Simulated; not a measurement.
**H_S (+2) in a 54-atom cell of MgS (F-43m)**

Aim: the structure, spin and electronic states of H_S in MgS (F-43m) with charge +2. The model is a cell of 54 host atoms with 1 S taken out and 1 H put in.

Main program and level: unnamed code; plane-wave PAW DFT, r2SCAN; relaxation and single points of a defect supercell at fixed charge in a uniform background.

## Step 1: Set-up

The cell holds 54 atoms: 27 Mg, 26 S and 1 H. Cell: a = 12.014 Å, b = 12.014 Å, c = 12.014 Å, α = 60.0°, β = 60.0°, γ = 60.0°. It derives from MgS (space group F-43m). Nearest the centre at fractional (0.417, 0.417, 0.417): H28 at 0.00 Å, Mg29 at 2.45 Å, Mg45 at 2.45 Å, Mg33 at 2.45 Å, Mg27 at 2.45 Å, S16 at 4.00 Å, S24 at 4.00 Å, S12 at 4.00 Å. The cell carries charge +2.

Structure file:

```xyz
54
Lattice="0.0000 8.4952 8.4952 8.4952 0.0000 8.4952 8.4952 8.4952 0.0000" Properties=species:S:1:pos:R:3 pbc="T T T"
Mg    0.0000    0.0000    0.0000
S     1.4159    1.4159    1.4159
Mg    2.8317    2.8317    0.0000
S     4.2476    4.2476    1.4159
Mg    5.6634    5.6634    0.0000
S     7.0793    7.0793    1.4159
Mg    2.8317    0.0000    2.8317
S     4.2476    1.4159    4.2476
Mg    5.6634    2.8317    2.8317
S     7.0793    4.2476    4.2476
Mg    8.4952    5.6634    2.8317
S     9.9110    7.0793    4.2476
Mg    5.6634    0.0000    5.6634
S     7.0793    1.4159    7.0793
Mg    8.4952    2.8317    5.6634
S     9.9110    4.2476    7.0793
Mg   11.3269    5.6634    5.6634
S    12.7427    7.0793    7.0793
Mg    0.0000    2.8317    2.8317
S     1.4159    4.2476    4.2476
Mg    2.8317    5.6634    2.8317
S     4.2476    7.0793    4.2476
Mg    5.6634    8.4952    2.8317
S     7.0793    9.9110    4.2476
Mg    2.8317    2.8317    5.6634
S     4.2476    4.2476    7.0793
Mg    5.6634    5.6634    5.6634
H     7.0793    7.0793    7.0793
Mg    8.4952    8.4952    5.6634
S     9.9110    9.9110    7.0793
Mg    5.6634    2.8317    8.4952
S     7.0793    4.2476    9.9110
Mg    8.4952    5.6634    8.4952
S     9.9110    7.0793    9.9110
Mg   11.3269    8.4952    8.4952
S    12.7427    9.9110    9.9110
Mg    0.0000    5.6634    5.6634
S     1.4159    7.0793    7.0793
Mg    2.8317    8.4952    5.6634
S     4.2476    9.9110    7.0793
Mg    5.6634   11.3269    5.6634
S     7.0793   12.7427    7.0793
Mg    2.8317    5.6634    8.4952
S     4.2476    7.0793    9.9110
Mg    5.6634    8.4952    8.4952
S     7.0793    9.9110    9.9110
Mg    8.4952   11.3269    8.4952
S     9.9110   12.7427    9.9110
Mg    5.6634    5.6634   11.3269
S     7.0793    7.0793   12.7427
Mg    8.4952    8.4952   11.3269
S     9.9110    9.9110   12.7427
Mg   11.3269   11.3269   11.3269
S    12.7427   12.7427   12.7427
```

Known beforehand: the electronic dielectric constant, 4.14, and the static one, 6.73, computed on the host (DFPT, PBEsol, on the r2SCAN cell), and a cell off the functional's own equilibrium shifts the ionic part.

The cell's shortest repeat is 12.0 Å.

The total moment is held at 1 μB.

## Step 2: Geometry, r2SCAN

Each atom starts 0.05 Å or so off its site in a random direction: a symmetric start keeps its symmetry, and would miss off-centre moves and Jahn–Teller distortions. Forces are taken at one point at (¼, ¼, ¼). The cell holds 2 electrons fewer than the neutral one, with a uniform background that keeps it neutral on the whole. The electron count is odd, so at least one spin is unpaired; this run locks the moment at 1 μB.

Contents of qp2_M1.relax/input.yaml:

```yaml
crystal:
  lattice:
    - [0.0, 2.83172021, 2.83172021]
    - [2.83172021, 0.0, 2.83172021]
    - [2.83172021, 2.83172021, 0.0]
  atoms:
    - { symbol: Mg, position: [0.0, 0.0, 0.0] }
    - { symbol: S, position: [0.25, 0.25, 0.25] }
  supercell: [3, 3, 3]
  defects: [{ substitution: { at: 27, symbol: H } }]
total_charge: 2
basis:
  ecutwfc: 500
  xc_grid: 2
hamiltonian:
  xc: r2scan
  pseudopotentials: { kind: paw, paw: { folder: soft_1 } }
kpoints:
  mp_grid: { grid: [1, 1, 1], shift: [0.25, 0.25, 0.25] }
magnetization:
  spin_polarized: true
  initial_magnetization: 1
  spin_locking: { lock_magnetization: hard }
scf:
  occupations: { method: fixed }
  max_iter: 60
output:
  forces: true
  charged_corrections: { epsilon: 4.14, static_epsilon: 6.73 }
relax:
  f_tol: 0.02
  max_steps: 80
  random_displacement: { amplitude: 0.05, seed: 2355 }
checkpoint:
  write: "../qp2_M1.relax.run"
  compress: false
  write_wavefunctions: true
  write_every: 100000
```

Run with:

```sh
> dft run input.yaml --threads 4 --pin off --max-ram 15073MiB --backend cpu --events-out ev --progress --plain --runs-dir out
```

Numbers of over 12 decimals in the logs are rounded to 6 here.

Log:

```text
[... repeated set-up lines and file paths are left out, and long positions are rounded to six places ...]
Warning: This run holds its total moment fixed (magnetization.spin_locking.lock_magnetization: hard) and mixes its density by anderson or broyden (scf.mixing.algorithm, typed or taken by auto). [...]
Engine: dft, aarch64-unknown-linux-gnu
Pseudopotentials: kind: paw
Pseudopotential: Mg, paw, valence charge 10, recommended cutoff 500 eV (meta_gga), soft_1/Mg.paw
Pseudopotential: S, paw, valence charge 6, recommended cutoff 500 eV (meta_gga), soft_1/S.paw
Pseudopotential: H, paw, valence charge 1, recommended cutoff 500 eV (meta_gga), soft_1/H.paw
Functional definition: r2SCAN
  parameter k0 = 0.174
  parameter k1 = 0.065
  parameter a1 = 4.9479
  exchange = r2scan_x(k0 = k0, k1 = k1, a1 = a1)
  correlation = r2scan_c
Crystal: 54 atoms, lattice volume = 1226.153 Å³
Basis set: ecut = 500 eV, 30923 PW (Γ), exchange–correlation on 180×180×180 points (8 copies of the dense FFT grid, shifted against one another)
Bands: 267, of which v1, the nominal top of the filled ones, is band 213 counted from 1 (212 counted from 0)
Symmetry: 1 space group operations
k-points: 1
Non-local potential: Mg, projectors of the file, l = 0: 3, l = 1: 2, l = 2: 1
Non-local potential: S, projectors of the file, l = 0: 2, l = 1: 2, l = 2: 1
Non-local potential: H, projectors of the file, l = 0: 2, l = 1: 1
PAW form: soft (Blöchl's): semilocal exchange-correlation on the pseudo side does not see the compensation charge
PAW frozen core: Mg, regenerated for the run's functional (the file was generated under x = pbe(κ = 0.804, μ = 0.219515), c = pbe(β = 0.066725))
PAW frozen core: S, regenerated for the run's functional (the file was generated under x = pbe(κ = 0.804, μ = 0.219515), c = pbe(β = 0.066725))
PAW one-centre angular grid: Mg, 302 points (default); XC on 224 Gauss nodes
PAW one-centre angular grid: S, 302 points (default); XC on 160 Gauss nodes
PAW one-centre angular grid: H, 302 points (default); XC on 160 Gauss nodes
Initial density: superposition of atomic densities (chi_scale 0.1, normalization cell, long waves kept (reshape's long-wave potential 0.19 eV rms))
Starting moments: Σ|m| = 1 μB on 54 of 54 sites
Initial wavefunctions: pseudopotential atomic-orbital guess
Functional: x = r2scan, c = r2scan; τ floored in thin density (d = 2e-4 eV/Å³)
SCF iter   1: F=—  HF=-75669.799546 eV  |F-HF|=—  |Δ(HF+E_count)|=         —  Δρ=2.43e-2 (↑2.24e-2 ↓2.43e-2)  dr2=2.17e1  dr2_τ=8.97e-2  dr2_m=3.53e-2  M=1.000 μB ∫|m|=1.029 μB  β_m=1.20  ethr=3.10e-3  ⟨swp⟩=6.0  Hψ=1534  notcnv=0  defer=100
preconditioner: auto → Resta (q_TF=auto, 2.287 Å⁻¹)  ε∞=3.1  [insulator: Δε(μ)=0.037 eV  Ē_g=10.532 eV  n_scr=258 (ndim 8)  ℏωp=15.3 eV  f_vac=0.000  ε∞_Penn≈3.1]
spin=Collinear: Resta preconditioning applied to the charge; magnetization (m = ρ↑ − ρ↓) channel mixes plain (no charge-response kernel on spin).
SCF iter   2: F=—  HF=-75669.166501 eV  |F-HF|=—  |Δ(HF+E_count)|=   6.33e-1  Δρ=1.63e-2 (↑1.63e-2 ↓1.59e-2)  dr2=1.12e1  dr2_τ=3.59e-2  dr2_m=1.11e-3  M=1.000 μB ∫|m|=1.165 μB  β_m=1.20  ethr=3.10e-3  ⟨swp⟩=3.0  Hψ=948  notcnv=0  defer=100  κ⁻¹=1.0e0(r=1)
SCF iter   3: F=—  HF=-75670.815236 eV  |F-HF|=—  |Δ(HF+E_count)|=    1.65e0  Δρ=3.98e-3 (↑3.98e-3 ↓3.91e-3)  dr2=7.10e-1  dr2_τ=5.13e-3  dr2_m=1.43e-2  M=1.000 μB ∫|m|=1.208 μB  β_m=1.20  ethr=2.64e-3  ⟨swp⟩=3.0  Hψ=818  notcnv=0  defer=102  κ⁻¹=2.1e-2(r=2)
SCF iter   4: F=—  HF=-75671.092725 eV  |F-HF|=—  |Δ(HF+E_count)|=   2.77e-1  Δρ=2.96e-3 (↑2.70e-3 ↓2.96e-3)  dr2=3.20e-1  dr2_τ=1.78e-3  dr2_m=1.17e-3  M=1.000 μB ∫|m|=1.161 μB  β_m=1.20  ethr=1.67e-4  ⟨swp⟩=2.0  Hψ=516  notcnv=0  defer=105  κ⁻¹=6.6e-3(r=3)
SCF iter   5: F=—  HF=-75671.146600 eV  |F-HF|=—  |Δ(HF+E_count)|=   5.39e-2  Δρ=1.79e-3 (↑1.06e-3 ↓1.79e-3)  dr2=1.32e-1  dr2_τ=1.12e-3  dr2_m=1.05e-2  M=1.000 μB ∫|m|=1.173 μB  β_m=1.20  ethr=7.53e-5  ⟨swp⟩=3.0  Hψ=867  notcnv=0  defer=105  κ⁻¹=3.9e-3(r=4)
SCF iter   6: F=—  HF=-75671.156878 eV  |F-HF|=—  |Δ(HF+E_count)|=   1.03e-2  Δρ=1.31e-3 (↑7.90e-4 ↓1.31e-3)  dr2=9.65e-2  dr2_τ=4.20e-4  dr2_m=3.05e-3  M=1.000 μB ∫|m|=1.159 μB  β_m=1.20  ethr=3.10e-5  ⟨swp⟩=2.0  Hψ=440  notcnv=0  defer=105  κ⁻¹=5.9e-4(r=5)
SCF iter   7: F=—  HF=-75671.158229 eV  |F-HF|=—  |Δ(HF+E_count)|=   1.35e-3  Δρ=6.95e-4 (↑4.99e-4 ↓6.95e-4)  dr2=1.76e-2  dr2_τ=1.39e-4  dr2_m=1.22e-3  M=1.000 μB ∫|m|=1.151 μB  β_m=1.20  ethr=2.27e-5  ⟨swp⟩=3.0  Hψ=562  notcnv=0  defer=105  κ⁻¹=2.9e-4(r=6)
SCF iter   8: F=—  HF=-75671.161879 eV  |F-HF|=—  |Δ(HF+E_count)|=   3.65e-3  Δρ=5.60e-4 (↑3.12e-4 ↓5.60e-4)  dr2=1.11e-2  dr2_τ=5.27e-5  dr2_m=4.62e-4  M=1.000 μB ∫|m|=1.147 μB  β_m=1.20  ethr=4.14e-6  ⟨swp⟩=2.5  Hψ=673  notcnv=0  defer=105  κ⁻¹=1.0e-4(r=7)
SCF iter   9: F=—  HF=-75671.163806 eV  |F-HF|=—  |Δ(HF+E_count)|=   1.93e-3  Δρ=5.67e-4 (↑2.71e-4 ↓5.67e-4)  dr2=1.30e-2  dr2_τ=6.42e-5  dr2_m=5.56e-4  M=1.000 μB ∫|m|=1.151 μB  β_m=1.20  ethr=2.61e-6  ⟨swp⟩=2.0  Hψ=557  notcnv=0  defer=105  κ⁻¹=5.4e-5(r=8)
SCF iter  10: F=—  HF=-75671.163707 eV  |F-HF|=—  |Δ(HF+E_count)|=   9.82e-5  Δρ=3.56e-4 (↑2.34e-4 ↓3.56e-4)  dr2=4.42e-3  dr2_τ=2.22e-5  dr2_m=1.17e-4  M=1.000 μB ∫|m|=1.149 μB  β_m=1.20  ethr=2.61e-6  ⟨swp⟩=1.5  Hψ=518  notcnv=0  defer=102  κ⁻¹=5.2e-5(r=8)
SCF iter  11: F=—  HF=-75671.164898 eV  |F-HF|=—  |Δ(HF+E_count)|=   1.19e-3  Δρ=2.77e-4 (↑1.30e-4 ↓2.77e-4)  dr2=2.43e-3  dr2_τ=1.91e-5  dr2_m=2.75e-4  M=1.000 μB ∫|m|=1.151 μB  β_m=1.20  ethr=1.04e-6  ⟨swp⟩=2.0  Hψ=726  notcnv=0  defer=105  κ⁻¹=3.5e-4(r=8)
SCF iter  12: F=—  HF=-75671.165251 eV  |F-HF|=—  |Δ(HF+E_count)|=   3.53e-4  Δρ=2.88e-4 (↑7.91e-5 ↓2.88e-4)  dr2=1.60e-3  dr2_τ=8.63e-6  dr2_m=2.75e-4  M=1.000 μB ∫|m|=1.154 μB  β_m=1.20  ethr=5.71e-7  ⟨swp⟩=2.0  Hψ=614  notcnv=0  defer=105  κ⁻¹=2.5e-4(r=8)
SCF iter  13: F=—  HF=-75671.165396 eV  |F-HF|=—  |Δ(HF+E_count)|=   1.45e-4  Δρ=2.10e-4 (↑8.39e-5 ↓2.10e-4)  dr2=9.56e-4  dr2_τ=5.85e-6  dr2_m=1.15e-4  M=1.000 μB ∫|m|=1.153 μB  β_m=1.20  ethr=3.76e-7  ⟨swp⟩=2.0  Hψ=623  notcnv=0  defer=105  κ⁻¹=1.3e-4(r=8)
SCF iter  14: F=—  HF=-75671.165500 eV  |F-HF|=—  |Δ(HF+E_count)|=   1.04e-4  Δρ=1.24e-4 (↑7.70e-5 ↓1.24e-4)  dr2=3.66e-4  dr2_τ=3.32e-6  dr2_m=2.93e-5  M=1.000 μB ∫|m|=1.153 μB  β_m=1.20  ethr=2.25e-7  ⟨swp⟩=2.0  Hψ=627  notcnv=0  defer=105  κ⁻¹=1.1e-4(r=8)
SCF iter  15: F=—  HF=-75671.165725 eV  |F-HF|=—  |Δ(HF+E_count)|=   2.25e-4  Δρ=4.63e-5 (↑3.79e-5 ↓4.63e-5)  dr2=8.13e-5  dr2_τ=6.13e-7  dr2_m=2.62e-6  M=1.000 μB ∫|m|=1.153 μB  β_m=1.20  ethr=8.62e-8  ⟨swp⟩=3.0  Hψ=963  notcnv=0  defer=105  κ⁻¹=3.0e-4(r=8)
[...]
SCF iter   9: F=—  HF=-75671.863885 eV  |F-HF|=—  |Δ(HF+E_count)|=   1.00e-5  Δρ=1.17e-5 (↑1.03e-5 ↓1.17e-5)  dr2=6.92e-6  dr2_τ=2.95e-8  dr2_m=1.94e-7  M=1.000 μB ∫|m|=1.154 μB  β_m=1.20  ethr=9.99e-9  ⟨swp⟩=2.0  Hψ=834  notcnv=0  defer=94  κ⁻¹=1.1e-4(r=8)
SCF iter  10: F=—  HF=-75671.863887 eV  |F-HF|=—  |Δ(HF+E_count)|=   1.80e-6  Δρ=9.65e-6 (↑4.90e-6 ↓9.65e-6)  dr2=1.75e-6  dr2_τ=1.12e-8  dr2_m=2.41e-7  M=1.000 μB ∫|m|=1.154 μB  β_m=1.20  ethr=1.63e-9  ⟨swp⟩=2.0  Hψ=861  notcnv=0  defer=94  κ⁻¹=1.5e-4(r=8)
SCF iter  11: F=—  HF=-75671.863887 eV  |F-HF|=—  |Δ(HF+E_count)|=   7.00e-7  Δρ=5.71e-6 (↑3.85e-6 ↓5.71e-6)  dr2=1.01e-6  dr2_τ=4.27e-9  dr2_m=5.26e-8  M=1.000 μB ∫|m|=1.154 μB  β_m=1.20  ethr=4.11e-10  ⟨swp⟩=2.0  Hψ=642  notcnv=0  defer=94  κ⁻¹=1.1e-4(r=8)
SCF iter  12: F=—  HF=-75671.863888 eV  |F-HF|=—  |Δ(HF+E_count)|=   2.38e-7  Δρ=2.80e-6 (↑2.38e-6 ↓2.80e-6)  dr2=2.92e-7  dr2_τ=2.29e-9  dr2_m=1.01e-8  M=1.000 μB ∫|m|=1.154 μB  β_m=1.20  ethr=2.38e-10  ⟨swp⟩=2.0  Hψ=649  notcnv=0  defer=94  κ⁻¹=7.6e-5(r=8)
SCF iter  13: F=—  HF=-75671.863888 eV  |F-HF|=—  |Δ(HF+E_count)|=   1.54e-7  Δρ=1.46e-6 (↑7.83e-7 ↓1.46e-6)  dr2=1.09e-7  dr2_τ=5.31e-10  dr2_m=4.29e-9  M=1.000 μB ∫|m|=1.154 μB  β_m=1.20  ethr=6.87e-11  ⟨swp⟩=2.0  Hψ=834  notcnv=0  defer=94  κ⁻¹=6.0e-5(r=8)
SCF iter  14: F=—  HF=-75671.863888 eV  |F-HF|=—  |Δ(HF+E_count)|=   1.49e-8  Δρ=8.33e-7 (↑5.58e-7 ↓8.33e-7)  dr2=2.87e-8  dr2_τ=1.61e-10  dr2_m=1.44e-9  M=1.000 μB ∫|m|=1.154 μB  β_m=1.20  ethr=2.35e-11  ⟨swp⟩=3.0  Hψ=1361  notcnv=0  κ⁻¹=1.7e-4(r=8)
SCF iter  15: F=-75671.863888 eV  HF=-75671.863888 eV  |F-HF|=1.59e-9  |Δ(HF+E_count)|=   7.36e-9  Δρ=4.14e-7 (↑3.39e-7 ↓4.14e-7)  dr2=6.84e-9  dr2_τ=3.35e-11  dr2_m=1.80e-10  M=1.000 μB ∫|m|=1.154 μB  ethr=6.74e-12  ⟨swp⟩=3.0  Hψ=1155  notcnv=0
SCF 14 converged in 15 iterations: F = -75671.863888 eV  dr2 = 6.84e-9
relax step  14: F+E_penalty+E_count = -75671.86388782 eV  Δ(F+E_penalty+E_count) = -1.092e-3 eV  max|allowed force component| = 6.269e-3 eV/Å  Δτ_max = 0.0354 Å  (15 SCF iters, accepted)
NSCF: frozen V_eff on 1 k-points
the band table was solved once a step of the walk had ended and its energy, with any forces and stress, was formed, with the checks that follow a solve (2583 applications of the Hamiltonian). They found nothing against the state; [...]
iter 1 solved again at ethr=1.59e-12 eV; its pass at ethr=3.10e-3 eV (dr2=6.77e-9 eV) is discarded
SCF iter   1: F=—  HF=-75671.863888 eV  |F-HF|=—  |Δ(HF+E_count)|=         —  Δρ=4.15e-7 (↑3.39e-7 ↓4.15e-7)  dr2=6.83e-9  dr2_τ=3.35e-11  dr2_m=1.82e-10  M=1.000 μB ∫|m|=1.154 μB  β_m=1.20  ethr=1.59e-12  ⟨swp⟩=2.5  Hψ=1919  notcnv=0
SCF iter   2: F=-75671.863888 eV  HF=-75671.863888 eV  |F-HF|=1.44e-9  |Δ(HF+E_count)|=   1.95e-9  Δρ=2.60e-7 (↑2.60e-7 ↓2.55e-7)  dr2=3.15e-9  dr2_τ=8.75e-12  dr2_m=5.39e-12  M=1.000 μB ∫|m|=1.154 μB  ethr=1.59e-12  ⟨swp⟩=2.0  Hψ=966  notcnv=0
SCF 15 converged in 2 iterations: F = -75671.863888 eV  dr2 = 3.15e-9
NSCF: frozen V_eff on 1 k-points
the band table was solved once a step of the walk had ended and its energy, with any forces and stress, was formed, with the checks that follow a solve (1792 applications of the Hamiltonian). They found nothing against the state; [...]
SCF converged after 2 iterations
Stability not checked: this state was not tested for a lower state beside it, because the mixer in use, unlike msr1, does not test its closes by its own steps (another_mixer; see scf.mixing.algorithm and scf.lower_state_search)
Magnetization: 1.0000 μB (213.0000 up, 212.0000 down)
Absolute magnetization: 1.1496 μB (∫|ρ↑−ρ↓|, with the PAW one-centre terms)
Spin contamination: 0.0008 ħ² per cell (⟨S²⟩ above its minimum at these occupations)
Per-site moments (μB) at R_I (Å): [(0.00103736, 1.009875), (0.020351, 1.009893), (-0.000120744, 1.007801), [... 51 left out ...]
Free energy (F): -75671.863888 eV
Harris-Foulkes:  -75671.863888 eV  (|F-HF|=1.44e-9)
Internal energy: -75671.863888 eV  (E = F + TS)
E sigma→0 (E₀):  -75671.863888 eV
Fermi energy:    2.675703 (↑ 2.654168, ↓ 2.675703) eV
--- Per-component energies (eV) ---
  E_band       = -10523.447290
  E_kinetic    = 4654.724454
  E_local      = -53778.967659  (includes V_loc(G=0)·N_el)
  E_nonlocal   = 6155.065545
  E_hartree    = 18723.932337
  E_xc         = -2875.631996
  E_vxc        = -3310.296860  (∫ρ·V_xc dr)
  E_paw        = -24278.426906  (= ΣΔE_a)
  E_vpaw       = -1865.294633  (= ΣTr[D̂ρ^β])
  E_aug_tail   = -0.000600  (compensation charges beyond the density's cutoff)
  E_vtau       = 173.457975  (kinetic-family band-sum trace: ∫τ·v_τ [+ j·A + Jᵃ·Aᵃ] dr)
  E_ewald      = -24268.997511
  E_core_change = -3.561552  (= ΣΔE_core)
  E_smearing   = -0.000000  (= −TS)
  E_closure    = 0.000000  (closes the sum)
  E_deformation_potential = 20.562635  (in the stress; not in F)
  Σ components = -75671.863888   (vs F -75671.863888, Δ=0.00e0)
--- Forces (eV/Å), atoms counted from 1 ---
  atom   1  Mg     0.00133618    -0.00033335     0.00527840
  atom   2  S     -0.00406135     0.00016018    -0.00161753
  [... 9 atoms left out ...]
  atom  12  S     -0.00008073     0.00235440    -0.00216446
  [... 3 atoms left out ...]
  atom  16  S     -0.00042139    -0.00302295    -0.00028308
  [... 7 atoms left out ...]
  atom  24  S      0.00308579    -0.00053560    -0.00308303
  [... 2 atoms left out ...]
  atom  27  Mg    -0.00061655     0.00102868    -0.00051948
  atom  28  H      0.00220538     0.00586521    -0.00216890
  atom  29  Mg    -0.00043532    -0.00380920     0.00191996
  atom  30  S      0.00195919    -0.00081383    -0.00301695
  [... 1 atom left out ...]
  atom  32  S      0.00031399    -0.00271166    -0.00002139
  atom  33  Mg    -0.00016196     0.00031967    -0.00039182
  [... 11 atoms left out ...]
  atom  45  Mg    -0.00195260    -0.00170600     0.00187356
  [... 9 atoms left out ...]
  max |Σ_I F_I| component: 2.20e-2 eV/Å
--- Charged-cell corrections in eV (Makov–Payne, q = +2.000 e, ε = 6.730) ---
  F (periodic)     = -75671.863888  (uncorrected; the corrections below are reported, never added to it)
  E_corr1          = +1.154759  (monopole, q²α_M/2εL)
  F Makov-Payne    = -75670.709129  (F + E_corr1; no measured alignment; for a localised charge, not one spread in a band: unchecked)
  no potential alignment in this run, which stands beside a crystal: run the host's input off dft write-host-input, and read the two finished runs by dft place-levels (neither reads a slab, a wire or a sheet, whose cell leaves a vacuum)
--- Band table (eV) ---
  k-point 0 ↑: bands = ["-74.3735", "-74.3498", "-74.3180", "-74.3099", [... 259 left out ...] "10.8437", "10.9664", "10.9864", "11.0224"]
  k-point 0 ↓: bands = ["-74.3735", "-74.3499", "-74.3181", "-74.3100", [... 259 left out ...] "10.8620", "10.9814", "10.9983", "11.0381"]
--- Relaxed structure (14 steps of the walk, 12 accepted, 0 SCFs on fresh bases) ---
  F+E_penalty+E_count = -75671.86388782 eV   max|allowed force component| = 6.269e-3 eV/Å
  atoms:
    - { symbol: Mg, position: [0.001297, 0.000213, -4.15715320109467e-5] }
    - { symbol: S, position: [0.084904, 0.083318, 0.082826] }
    [... 9 atoms left out ...]
    - { symbol: S, position: [0.083089, 0.419398, 0.745004] }
    [... 3 atoms left out ...]
    - { symbol: S, position: [0.083316, 0.745432, 0.418924] }
    [... 7 atoms left out ...]
    - { symbol: S, position: [0.415191, 0.089610, 0.744935] }
    [... 2 atoms left out ...]
    - { symbol: Mg, position: [0.331258, 0.338675, 0.338231] }
    - { symbol: H, position: [0.376451, 0.430572, 0.429253] }
    - { symbol: Mg, position: [0.329725, 0.338734, 0.659378] }
    - { symbol: S, position: [0.415567, 0.416845, 0.744713] }
    [... 1 atom left out ...]
    - { symbol: S, position: [0.415225, 0.745307, 0.089195] }
    - { symbol: Mg, position: [0.330058, 0.659214, 0.338461] }
    [... 11 atoms left out ...]
    - { symbol: Mg, position: [0.716008, 0.317064, 0.316567] }
    [... 9 atoms left out ...]
```

The job ended after 17 min (4 threads of Arm Neoverse V2, shared host; peak memory 4.9 GiB).

Relaxation path:

```csv
step,energy less that of the first step (eV),largest force component (eV/Å)
1,0.0000,0.8930
2,-0.5799,0.2603
3,-0.6562,0.0501
4,-0.6592,0.0193
5,-0.6599,0.0182
6,-0.6608,0.0240
7,-0.6652,0.0779
8,-0.6605,0.1117
9,-0.6749,0.0707
10,-0.6865,0.0557
11,-0.6928,0.0560
12,-0.6876,0.1063
13,-0.6970,0.0236
14,-0.6981,0.0063
```

Relaxation steps 8, 12 were tried and not accepted.

The atoms that moved most (Å, from the sites as typed, ahead of the random displacement, the mean shift of all atoms taken out):

| atom | dx | dy | dz | length |
| --- | --- | --- | --- | --- |
| Mg45 | -0.280 | 0.279 | 0.280 | 0.484 |
| H28 | 0.226 | -0.232 | -0.225 | 0.394 |
| Mg33 | -0.019 | 0.018 | -0.092 | 0.096 |
| Mg27 | 0.088 | 0.026 | 0.027 | 0.096 |
| Mg29 | -0.015 | -0.090 | 0.014 | 0.093 |
| Mg9 | -0.017 | 0.060 | 0.058 | 0.085 |
| Mg3 | -0.054 | 0.054 | 0.010 | 0.077 |
| Mg7 | -0.054 | 0.009 | 0.053 | 0.076 |

The largest force component ends at 0.0063 eV/Å, within the tolerance of 0.02 eV/Å. The energy fell by 0.70 eV, counted from the randomly displaced start.

Neighbours of H28 at the end:

```csv
atom,distance (Å)
Mg27,2.261
Mg33,2.264
Mg29,2.279
Mg45,3.331
S10,3.651
S16,3.657
S12,3.664
S32,3.952
S26,3.954
S34,3.955
S22,3.958
S30,3.961
S24,3.963
```

[end of part 1 of 2]

[Logs are printed without paths, hosts, clocks, repeated set-up lines and the standing remarks that a program may print on its own settings, such as how far it seeks lower states.]

[Hosts, paths, dates, database ids (printed as entryN), source tags and the programs' standing remarks are cut or masked in the printed files.]

[A defect's name tells the site on which it was built; relaxed atoms can leave that site.]

[For some hosts the program warned that the k-mesh of the response run may be too coarse for force constants and the static dielectric constant; such warnings are not shown here.]
